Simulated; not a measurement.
# Pb_Mg in MgF2 (P4_2/mnm): charge-transition levels and formation energies

Aim: at which Fermi levels does Pb_Mg in MgF2 (P4_2/mnm) change its charge? The model is a cell of 72 host atoms with 1 Mg taken out and 1 Pb put in.

Program: an electronic-structure code. Level of theory: place-levels on PBEsol runs: charge-transition levels and formation energies with image-charge correction and potential alignment at the atomic sites; PAW set soft_1. Results are calculated unless marked as measured.

## Step 1: The structure

The cell holds 72 atoms: 23 Mg, 48 F and 1 Pb. Cell: a = 9.279 Å, b = 9.279 Å, c = 9.191 Å, α = 90.0°, β = 90.0°, γ = 90.0°. It derives from MgF2 (space group P4_2/mnm). Nearest the centre at fractional (0.500, 0.500, 0.667): Pb68 at 0.00 Å, F15 at 1.99 Å, F71 at 1.99 Å, F28 at 2.00 Å, F54 at 2.00 Å, F34 at 2.00 Å, F48 at 2.00 Å, Mg62 at 3.06 Å.

Structure file:

```xyz
72
Lattice="9.2787 0.0000 0.0000 0.0000 9.2787 0.0000 0.0000 0.0000 9.1909" Properties=species:S:1:pos:R:3 pbc="T T T"
Mg    2.3197    2.3197    1.5318
Mg    0.0000    0.0000    0.0000
F     3.2315    3.2315    0.0000
F     3.7276    0.9118    1.5318
F     1.4079    1.4079    0.0000
F     0.9118    3.7276    1.5318
Mg    2.3197    2.3197    4.5955
Mg    0.0000    0.0000    3.0636
F     3.2315    3.2315    3.0636
F     3.7276    0.9118    4.5955
F     1.4079    1.4079    3.0636
F     0.9118    3.7276    4.5955
Mg    2.3197    2.3197    7.6591
Mg    0.0000    0.0000    6.1273
F     3.2315    3.2315    6.1273
F     3.7276    0.9118    7.6591
F     1.4079    1.4079    6.1273
F     0.9118    3.7276    7.6591
Mg    2.3197    6.9591    1.5318
Mg    0.0000    4.6394    0.0000
F     3.2315    7.8709    0.0000
F     3.7276    5.5512    1.5318
F     1.4079    6.0472    0.0000
F     0.9118    8.3669    1.5318
Mg    2.3197    6.9591    4.5955
Mg    0.0000    4.6394    3.0636
F     3.2315    7.8709    3.0636
F     3.7276    5.5512    4.5955
F     1.4079    6.0472    3.0636
F     0.9118    8.3669    4.5955
Mg    2.3197    6.9591    7.6591
Mg    0.0000    4.6394    6.1273
F     3.2315    7.8709    6.1273
F     3.7276    5.5512    7.6591
F     1.4079    6.0472    6.1273
F     0.9118    8.3669    7.6591
Mg    6.9591    2.3197    1.5318
Mg    4.6394    0.0000    0.0000
F     7.8709    3.2315    0.0000
F     8.3669    0.9118    1.5318
F     6.0472    1.4079    0.0000
F     5.5512    3.7276    1.5318
Mg    6.9591    2.3197    4.5955
Mg    4.6394    0.0000    3.0636
F     7.8709    3.2315    3.0636
F     8.3669    0.9118    4.5955
F     6.0472    1.4079    3.0636
F     5.5512    3.7276    4.5955
Mg    6.9591    2.3197    7.6591
Mg    4.6394    0.0000    6.1273
F     7.8709    3.2315    6.1273
F     8.3669    0.9118    7.6591
F     6.0472    1.4079    6.1273
F     5.5512    3.7276    7.6591
Mg    6.9591    6.9591    1.5318
Mg    4.6394    4.6394    0.0000
F     7.8709    7.8709    0.0000
F     8.3669    5.5512    1.5318
F     6.0472    6.0472    0.0000
F     5.5512    8.3669    1.5318
Mg    6.9591    6.9591    4.5955
Mg    4.6394    4.6394    3.0636
F     7.8709    7.8709    3.0636
F     8.3669    5.5512    4.5955
F     6.0472    6.0472    3.0636
F     5.5512    8.3669    4.5955
Mg    6.9591    6.9591    7.6591
Pb    4.6394    4.6394    6.1273
F     7.8709    7.8709    6.1273
F     8.3669    5.5512    7.6591
F     6.0472    6.0472    6.1273
F     5.5512    8.3669    7.6591
```

The host's dielectric constants go in as inputs: (2.03, 2.03, 2.06) for the electrons alone, (5.73, 5.73, 4.84) with the ions, from a response run on this crystal (DFPT, PBEsol) at that run's own cell.

The cell's shortest repeat is 9.2 Å.

## Step 2: What was run first

A transition level is the Fermi level at which two charge states cost the same, so each charge needs its own total energy, at its own relaxed structure.

Random displacements of about 0.05 Å break the site symmetry at the start, so that the relaxation can reach a distorted minimum if there is one. Forces are taken at one point at (¼, ¼, ¼). The cell holds 1 electron more than the neutral one, with a uniform background that keeps it neutral on the whole. The electron count is odd, so at least one spin is unpaired; this run locks the moment at 1 μB.

The sampling was tested on the host first: at the k-points planned (1x1x1 shifted 0.25 0.25 0.25) its energy lies 0.000 eV an atom from the dense-mesh value, under the bound of 0.02 eV set for this test; that bounds the host's error, not the defect's.

One of the inputs; charge, spin and start change from state to state.

qm1_M1.relax/input.yaml reads:

```yaml
crystal:
  lattice:
    - [4.63936861, 0.0, 0.0]
    - [0.0, 4.63936861, 0.0]
    - [0.0, 0.0, 3.06364118]
  atoms:
    - { symbol: Mg, position: [0.5, 0.5, 0.5] }
    - { symbol: Mg, position: [0.0, 0.0, 0.0] }
    - { symbol: F, position: [0.69653738, 0.69653738, 0.0] }
    - { symbol: F, position: [0.80346262, 0.19653738, 0.5] }
    - { symbol: F, position: [0.30346262, 0.30346262, 0.0] }
    - { symbol: F, position: [0.19653738, 0.80346262, 0.5] }
  supercell: [2, 2, 3]
  defects: [{ substitution: { at: 67, symbol: Pb } }]
total_charge: -1
basis:
  ecutwfc: 420
  xc_grid: 2
hamiltonian:
  xc: pbesol
  pseudopotentials: { kind: paw, paw: { folder: soft_1 }, xc_functional: pbe }
kpoints:
  mp_grid: { grid: [1, 1, 1], shift: [0.25, 0.25, 0.25] }
magnetization:
  spin_polarized: true
  initial_magnetization: 1
  spin_locking: { lock_magnetization: hard }
scf:
  occupations: { method: fixed }
  max_iter: 80
output:
  forces: true
  charged_corrections: { epsilon: [2.03, 2.03, 2.06], static_epsilon: [5.73, 5.73, 4.84] }
relax:
  f_tol: 0.02
  max_steps: 80
  random_displacement: { amplitude: 0.05, seed: 1841 }
checkpoint:
  write: "../qm1_M1.relax.run"
  compress: false
  write_wavefunctions: true
  write_every: 100000
```

On the command line:

```bash
> dft run input.yaml --threads 4 --pin off --max-ram 7536MiB --backend cpu --events-out ev --progress --plain --runs-dir out
```

The relaxed structure is kept and the sampling changed to a 2×2×2 shifted mesh.

The run of this state that the levels use, under PBEsol:

qm1_M1.point/input.yaml reads:

```yaml
crystal:
  checkpoint: "../qm1_M1.relax.run"
  host: checkpoint
total_charge: -1
basis:
  ecutwfc: 420
  xc_grid: 2
hamiltonian:
  xc: pbesol
  pseudopotentials: { kind: paw, paw: { folder: soft_1 }, xc_functional: pbe }
kpoints:
  mp_grid: { grid: [2, 2, 2], shift: [0.5, 0.5, 0.5] }
magnetization:
  spin_polarized: true
  initial_magnetization: 1
  spin_locking: { lock_magnetization: hard }
scf:
  occupations: { method: fermi_dirac, width: 0.01 }
  max_iter: 80
output:
  forces: true
  eigenvalues: true
  charged_corrections:
    epsilon: [2.03, 2.03, 2.06]
    static_epsilon: [5.73, 5.73, 4.84]
    defect_position: [0.5, 0.5, 0.666667]
  eigenstates: { localisation: true }
  populations: true
  efg: {}
  band_densities: [{ bands: [v1, v1] }, { bands: [c1, c1] }]
  write_density: true
  write_potential: true
  volumetric_format: npy
  elf: true
checkpoint:
  read: "../qm1_M1.relax.run"
  write: "../qm1_M1.point.run"
  compress: false
  write_wavefunctions: false
  write_every: 100000
```

Relaxations under PBEsol at one point at (¼, ¼, ¼); times on 4 threads of Arm Neoverse V1, shared host:

| charge | moment (μB) | occupations | outcome | steps | largest displacement against the far atoms (Å) | time |
| --- | --- | --- | --- | --- | --- | --- |
| −1 | 1 | fixed | converged | 19 | 0.71 | 8.9 min |
| 0 | 0 | fixed | converged | 6 | 0.49 | 92 s |
| +1 | 1 | fixed | converged | 5 | 0.22 | 2.6 min |

Single points under PBEsol at a 2×2×2 shifted mesh; times on 4 threads of Arm Neoverse V1, shared host:

```csv
charge,moment (μB),occupations,outcome,time
−1,1,fermi-dirac,converged,3.8 min
0,0,fermi-dirac,converged,97 s
+1,1,fermi-dirac,converged,3.8 min
```

Distances (Å) from Pb68 to the nearest atoms after relaxation with PBEsol:

| charge | moment (μB) | 1. | 2. | 3. | 4. | 5. | 6. |
| --- | --- | --- | --- | --- | --- | --- | --- |
| −1 | 1 | F 2.30 | F 2.35 | F 2.41 | F 2.42 | F 2.50 | F 2.63 |
| 0 | 0 | F 2.29 | F 2.29 | F 2.32 | F 2.32 | F 2.39 | F 2.39 |
| +1 | 1 | F 2.18 | F 2.18 | F 2.21 | F 2.21 | F 2.21 | F 2.21 |

## Step 3: place-levels, PBEsol

A charged cell interacts with its images and the background, and its potential has another zero than the host's. place-levels removes the first by a point-charge model, screened by the static dielectric constant since the ions have relaxed around the charge, and the second by comparing potentials at atoms far from the defect.

The host is a run of the defect-free crystal in the same cutoffs, grids and k-points, so that basis and sampling errors cancel in part in the differences. Its band edges come from a run of the primitive cell that searches the zone for them. The host is run in a cell of 18 atoms on a matching mesh. Chemical potentials are energies per atom of Mg (hcp) and Pb (fcc), run with the same functional and cutoff.

levels.point.yaml reads:

```yaml
host:
  run: host.point.run
  levels_from: { run: edges.point.run }
states: [qm1_M1.point.run, q0.point.run, qp1_M1.point.run]
geometry_from:
  qm1_M1.point.run: qm1_M1.relax.run
  q0.point.run: q0.relax.run
  qp1_M1.point.run: qp1_M1.relax.run
  host.point.run: host.relax.run
chemical_potentials:
  Mg:
    energy: -1912.054729
    dataset: "<sha256 of the dataset>"
  Pb:
    energy: -11757.162687
    dataset: "<sha256 of the dataset>"
epsilon: [2.03, 2.03, 2.06]
static_epsilon: [5.73, 5.73, 4.84]
vertical:
  - { from: qm1_M1.point.run, to: qm1_M1.point_neutral.run }
  - { from: qp1_M1.point.run, to: qp1_M1.point_neutral.run }
```

On the command line:

```bash
> dft place-levels levels.point.yaml -- --threads 4 --pin off --max-ram 7536MiB
```

Numbers of over 12 decimals in the logs are rounded to 6 here.

Output:

```text
[... repeated set-up lines and file paths are left out, and long positions are rounded to six places ...]
(+1/0) 1.505 eV above the valence edge, 5.383 eV under the conduction edge
(0/-1) 7.333 eV above the valence edge (+7.531 eV without the band-filling correction), in the conduction band
formation energy of charge +1: +3.762 eV with the Fermi level at the valence edge
formation energy of charge 0: +5.267 eV with the Fermi level at the valence edge
formation energy of charge -1: +12.600 eV with the Fermi level at the valence edge
vertical -1 to 0: no energy, since no alignment is typed
  the change from vertical[0].from (qm1_M1.point.run) to vertical[0].to (qm1_M1.point_neutral.run): by its potential at epsilon [2.03, 2.03, 2.06] it stands at 0.517 0.427 0.654, with an rms radius of about 2.2 Å (1.0 1.6 1.0 Å across the planes of the cell's [...]
vertical +1 to 0: no energy, since no alignment is typed
  the change from vertical[1].from (qp1_M1.point.run) to vertical[1].to (qp1_M1.point_neutral.run): by its potential at epsilon [2.03, 2.03, 2.06] it stands at 0.499 0.500 0.666, with an rms radius of about 2.1 Å (1.2 1.2 1.3 Å across the planes of the cell's [...]
  edges by pbesol of host.levels_from (edges.point.run), its mesh sampled to repeats of 27.57 Å (the valence edge +0.099 eV and the conduction edge -0.585 eV from those of the host's own run), gap 6.887 eV; the host is sampled to repeats of 26.12 Å
  the defect's cells are sampled to repeats of 26.12 Å, like sampling
  charge +1: -94274.3228 eV with its correction of +0.710 eV, at epsilon [5.73, 5.73, 4.84], aligned at sites: +0.3033 eV, mean over 37 atomic sites at or beyond 4.60 Å from the defect at [0.5000, 0.5000, 0.6667], with +0.000000 for the charge's moments and [...]
  charge 0: +0.000 eV for its dipole among its images, +0.000 omitted
  charge -1: -94260.8767 eV with its correction of +0.063 eV, at epsilon [5.73, 5.73, 4.84], aligned at sites: +0.3441 eV, mean over 37 atomic sites at or beyond 4.60 Å from the defect at [0.5000, 0.5000, 0.6667], with -0.044579 for the charge's moments and [...]
  of states[2] (qp1_M1.point.run): its alignment with the host at atomic sites is doubtful: the mean over the far sites moves by +0.0879 eV from their farther parts to their nearer, more than 0.05 eV. [...]
  of states[1] (q0.point.run): its alignment with the host at atomic sites is doubtful: the mean over the far sites moves by +0.0712 eV from their farther parts to their nearer, more than 0.05 eV. [...]
  of states[0] (qm1_M1.point.run): it parts from the run at its places by a charge that spreads by about 1.6 Å along one vector (1.6 Å or more is wide), by its potential at epsilon [2.03, 2.03, 2.06], taken for that of held ions (one typed too small widens [...]
  of vertical[0].from (qm1_M1.point.run): its displacements don't fall off away from the defect: farther atoms stand 0.034 Å off the host's places. [...]
  of vertical[0].to (qm1_M1.point_neutral.run): its displacements don't fall off away from the defect: farther atoms stand 0.034 Å off the host's places. [...]
  of vertical[1].from (qp1_M1.point.run): its displacements don't fall off away from the defect: farther atoms stand 0.033 Å off the host's places. [...]
  of vertical[1].to (qp1_M1.point_neutral.run): its displacements don't fall off away from the defect: farther atoms stand 0.033 Å off the host's places. [...]
```

Elapsed: 0.4 s, on 4 threads of Arm Neoverse V1, shared host.

Levels between the charges placed, in eV above the valence top:

```csv
,gap (eV),(+1/0),(0/−1)
PBEsol,6.89,1.50,7.33
```

Corrections by state:

```
charge  moment (μB)  image terms and alignment (eV)  band filling (eV)                               ε used  over the lowest of its charge, as the program ranks them, band filling apart (eV)
    +1          1.0                           0.710                  -  principal values (4.84, 5.73, 5.73)                                                                              0.000
     0          0.0                           0.000                  -                                    -                                                                              0.000
    −1          1.0                           0.063             -0.199  principal values (4.84, 5.73, 5.73)                                                                              0.000
```

The charged structures listed were also run neutral, and place-levels reads from each pair, by the potential or the spins, how wide the charge is by which they differ; that can be the carrier of either run.

| charge | rms radius (Å) | spread where it is widest against the cell (Å) | wide from (Å) | reading |
| --- | --- | --- | --- | --- |
| +1 | 2.1 | 1.31 | 1.59 | narrow |
| −1 | 2.2 | 1.65 | 1.61 | wide |

The neutral runs of these pairs need not share the spin of the lowest neutral state, and very wide values only mean spread over the cell.

From the program's caveats on the states, each cut to its opening words:

- charge +1 (1 μB): its alignment with the host at atomic sites is doubtful: the mean over the far sites moves by +0.0879 eV from their farther parts to their nearer, more than [...]
- charge +1 (1 μB): its displacements don't fall off away from the defect: farther atoms stand 0.033 Å off the host's places
- charge +1 (1 μB): flagged: stability check not made
- charge 0: its alignment with the host at atomic sites is doubtful: the mean over the far sites moves by +0.0712 eV from their farther parts to their nearer, more than [...]
- charge 0: its displacements don't fall off away from the defect: farther atoms stand 0.03 Å off the host's places
- charge −1 (1 μB): it parts from the run at its places by a charge that spreads by about 1.6 Å along one vector (1.6 Å or more is wide), by its potential at epsilon [2.03, 2.03, [...]
- charge −1 (1 μB): a band-filling correction moves a carrier to the host's band edge, which changes its energy by -0.199 eV
- charge −1 (1 μB): its alignment with the host at atomic sites is doubtful: the mean over the far sites moves by +0.0549 eV from their farther parts to their nearer, more than [...]
- charge −1 (1 μB): its displacements don't fall off away from the defect: farther atoms stand 0.034 Å off the host's places

The host's formation energy from the elements is -3.531 eV per atom; it sets how far the chemical potentials can move.

Limit set by the element alone; other compounds of these elements are not counted. Chemical potentials from the elements' reference states: F 0.00 eV, Mg -10.59 eV, Pb 0.00 eV. Formation energies (F-rich), with the Fermi level at the valence top and at the conduction bottom (gap 6.89 eV):

```
charge  at valence top (eV)  at conduction bottom (eV)  correction included (eV)
    +1                -6.83                       0.06                      0.71
     0                -5.33                      -5.33                      0.00
    −1                 2.01                      -4.88                     -0.14
```

```tsv
Fermi level (eV)	lowest formation energy (eV)
0.00	-6.83
0.63	-6.21
1.25	-5.58
1.88	-5.33
2.50	-5.33
3.13	-5.33
3.76	-5.33
4.38	-5.33
5.01	-5.33
5.64	-5.33
6.26	-5.33
6.89	-5.33
```

Limit set by the element alone; other compounds of these elements are not counted. Chemical potentials from the elements' reference states: Mg 0.00 eV, F -5.30 eV, Pb 0.00 eV. Formation energies (Mg-rich), with the Fermi level at the valence top and at the conduction bottom (gap 6.89 eV):

```
charge  at valence top (eV)  at conduction bottom (eV)  correction included (eV)
    +1                 3.76                      10.65                      0.71
     0                 5.27                       5.27                      0.00
    −1                12.60                       5.71                     -0.14
```

| Fermi level (eV) | lowest formation energy (eV) |
| --- | --- |
| 0.00 | 3.76 |
| 0.63 | 4.39 |
| 1.25 | 5.01 |
| 1.88 | 5.27 |
| 2.50 | 5.27 |
| 3.13 | 5.27 |
| 3.76 | 5.27 |
| 4.38 | 5.27 |
| 5.01 | 5.27 |
| 5.64 | 5.27 |
| 6.26 | 5.27 |
| 6.89 | 5.27 |

## Step 4: The same at the relaxations' own k-points

The relaxations' own energies give the levels at their sampling, for comparison.

levels.relax_mesh.yaml reads:

```yaml
host:
  run: host.relax.run
  levels_from: { run: edges.relax.run }
states: [qm1_M1.relax.run, q0.relax.run, qp1_M1.relax.run]
chemical_potentials:
  Mg:
    energy: -1912.054729
    dataset: "<sha256 of the dataset>"
  Pb:
    energy: -11757.162687
    dataset: "<sha256 of the dataset>"
```

On the command line:

```bash
> dft place-levels levels.relax_mesh.yaml -- --threads 4 --pin off --max-ram 7536MiB
```

Output:

```text
(+1/0) 1.505 eV above the valence edge, 5.382 eV under the conduction edge
[...]
formation energy of charge +1: +3.762 eV with the Fermi level at the valence edge
formation energy of charge 0: +5.268 eV with the Fermi level at the valence edge
formation energy of charge -1: +12.600 eV with the Fermi level at the valence edge
  edges by pbesol of host.levels_from (edges.relax.run), its mesh sampled to repeats of 27.57 Å (the valence edge +0.099 eV and the conduction edge -0.585 eV from those of the host's own run), gap 6.887 eV; the host is sampled to repeats of 13.06 Å
[... the lines on each state left out ...]
```

Elapsed: 0.14 s, on 4 threads.

Levels between neighbouring charges, in eV above the valence top:

```csv
,gap (eV),(+1/0),(0/−1)
"one point at (¼, ¼, ¼)",6.89,1.51,7.33
a 2×2×2 shifted mesh,6.89,1.50,7.33
```

Going from one point at (¼, ¼, ¼) to a 2×2×2 shifted mesh moves the levels that carry no band-filling term by up to 0.00 eV and formation energies against the elements by up to 0.00 eV; band-filling terms, which differ between samplings, are in these energies.

## Step 5: Summary of results

- gap of the host: 6.89 eV (PBEsol)
- level (plus 1/0): 1.50 eV above the valence top
- level (0/minus 1): 7.33 eV above the valence top, past the conduction bottom (7.53 eV above the valence top without the band-filling term)
- lowest of the charges placed, just above the valence top (0.02 eV): +1
- lowest of the charges placed, just below the conduction bottom (0.02 eV): 0
- lowest formation energy at mid-gap of the charges run, F-rich: -5.33 eV
- lowest formation energy at mid-gap of the charges run, Mg-rich: 5.27 eV

**Reading.** Of the charges placed (−1, 0 and +1), the lowest changes at 1.50 eV (+1/0) above the valence top, in a gap of 6.89 eV. Charges above +1 were not placed, so these runs say nothing of levels that involve them. States placed: +1 at 1 μB; 0 at 0 μB; −1 at 1 μB. Other spin states or structures, where not listed, weren't placed. The program finds carriers beyond a band edge of the host and adds a band-filling term at charge −1 (-0.20 eV); steps to such a charge show no bound level, and a defect level inside a band would be read the same way. Pb is taken at its element; compounds, which aren't counted here, bound the chemical potentials and would shift these formation energies. The lowest formation energy (F-rich) is negative across the gap, so the defect would form by itself: these chemical potentials lie beyond what competing compounds allow, or the host is unstable against it. Going from one point at (¼, ¼, ¼) to a 2×2×2 shifted mesh moves the levels that carry no band-filling term by up to 0.00 eV and formation energies against the elements by up to 0.00 eV; band-filling terms, which differ between samplings, are in these energies. The program doubts the alignment of potentials for at least one state, a sign that the cell is small. Limits: PBEsol makes the gap too small and tends to spread out bound carriers; where a gas molecule sets a chemical potential or the host's formation energy, its binding is uncorrected; spin–orbit coupling, which can matter with heavy atoms, is left out.

[Logs are printed without paths, hosts, clocks, repeated set-up lines and the standing remarks that a program may print on its own settings, such as how far it seeks lower states.]

[Hosts, paths, dates, database ids (printed as entryN), source tags and the programs' standing remarks are cut or masked in the printed files.]

[Where a table of states has a column of steps, it counts the stored structures, which are thinned; the runs took as many ionic steps or more.]

[A defect's name tells the site on which it was built; relaxed atoms can leave that site.]

[For some hosts the program warned that the k-mesh of the response run may be too coarse for force constants and the static dielectric constant; such warnings are not shown here.]
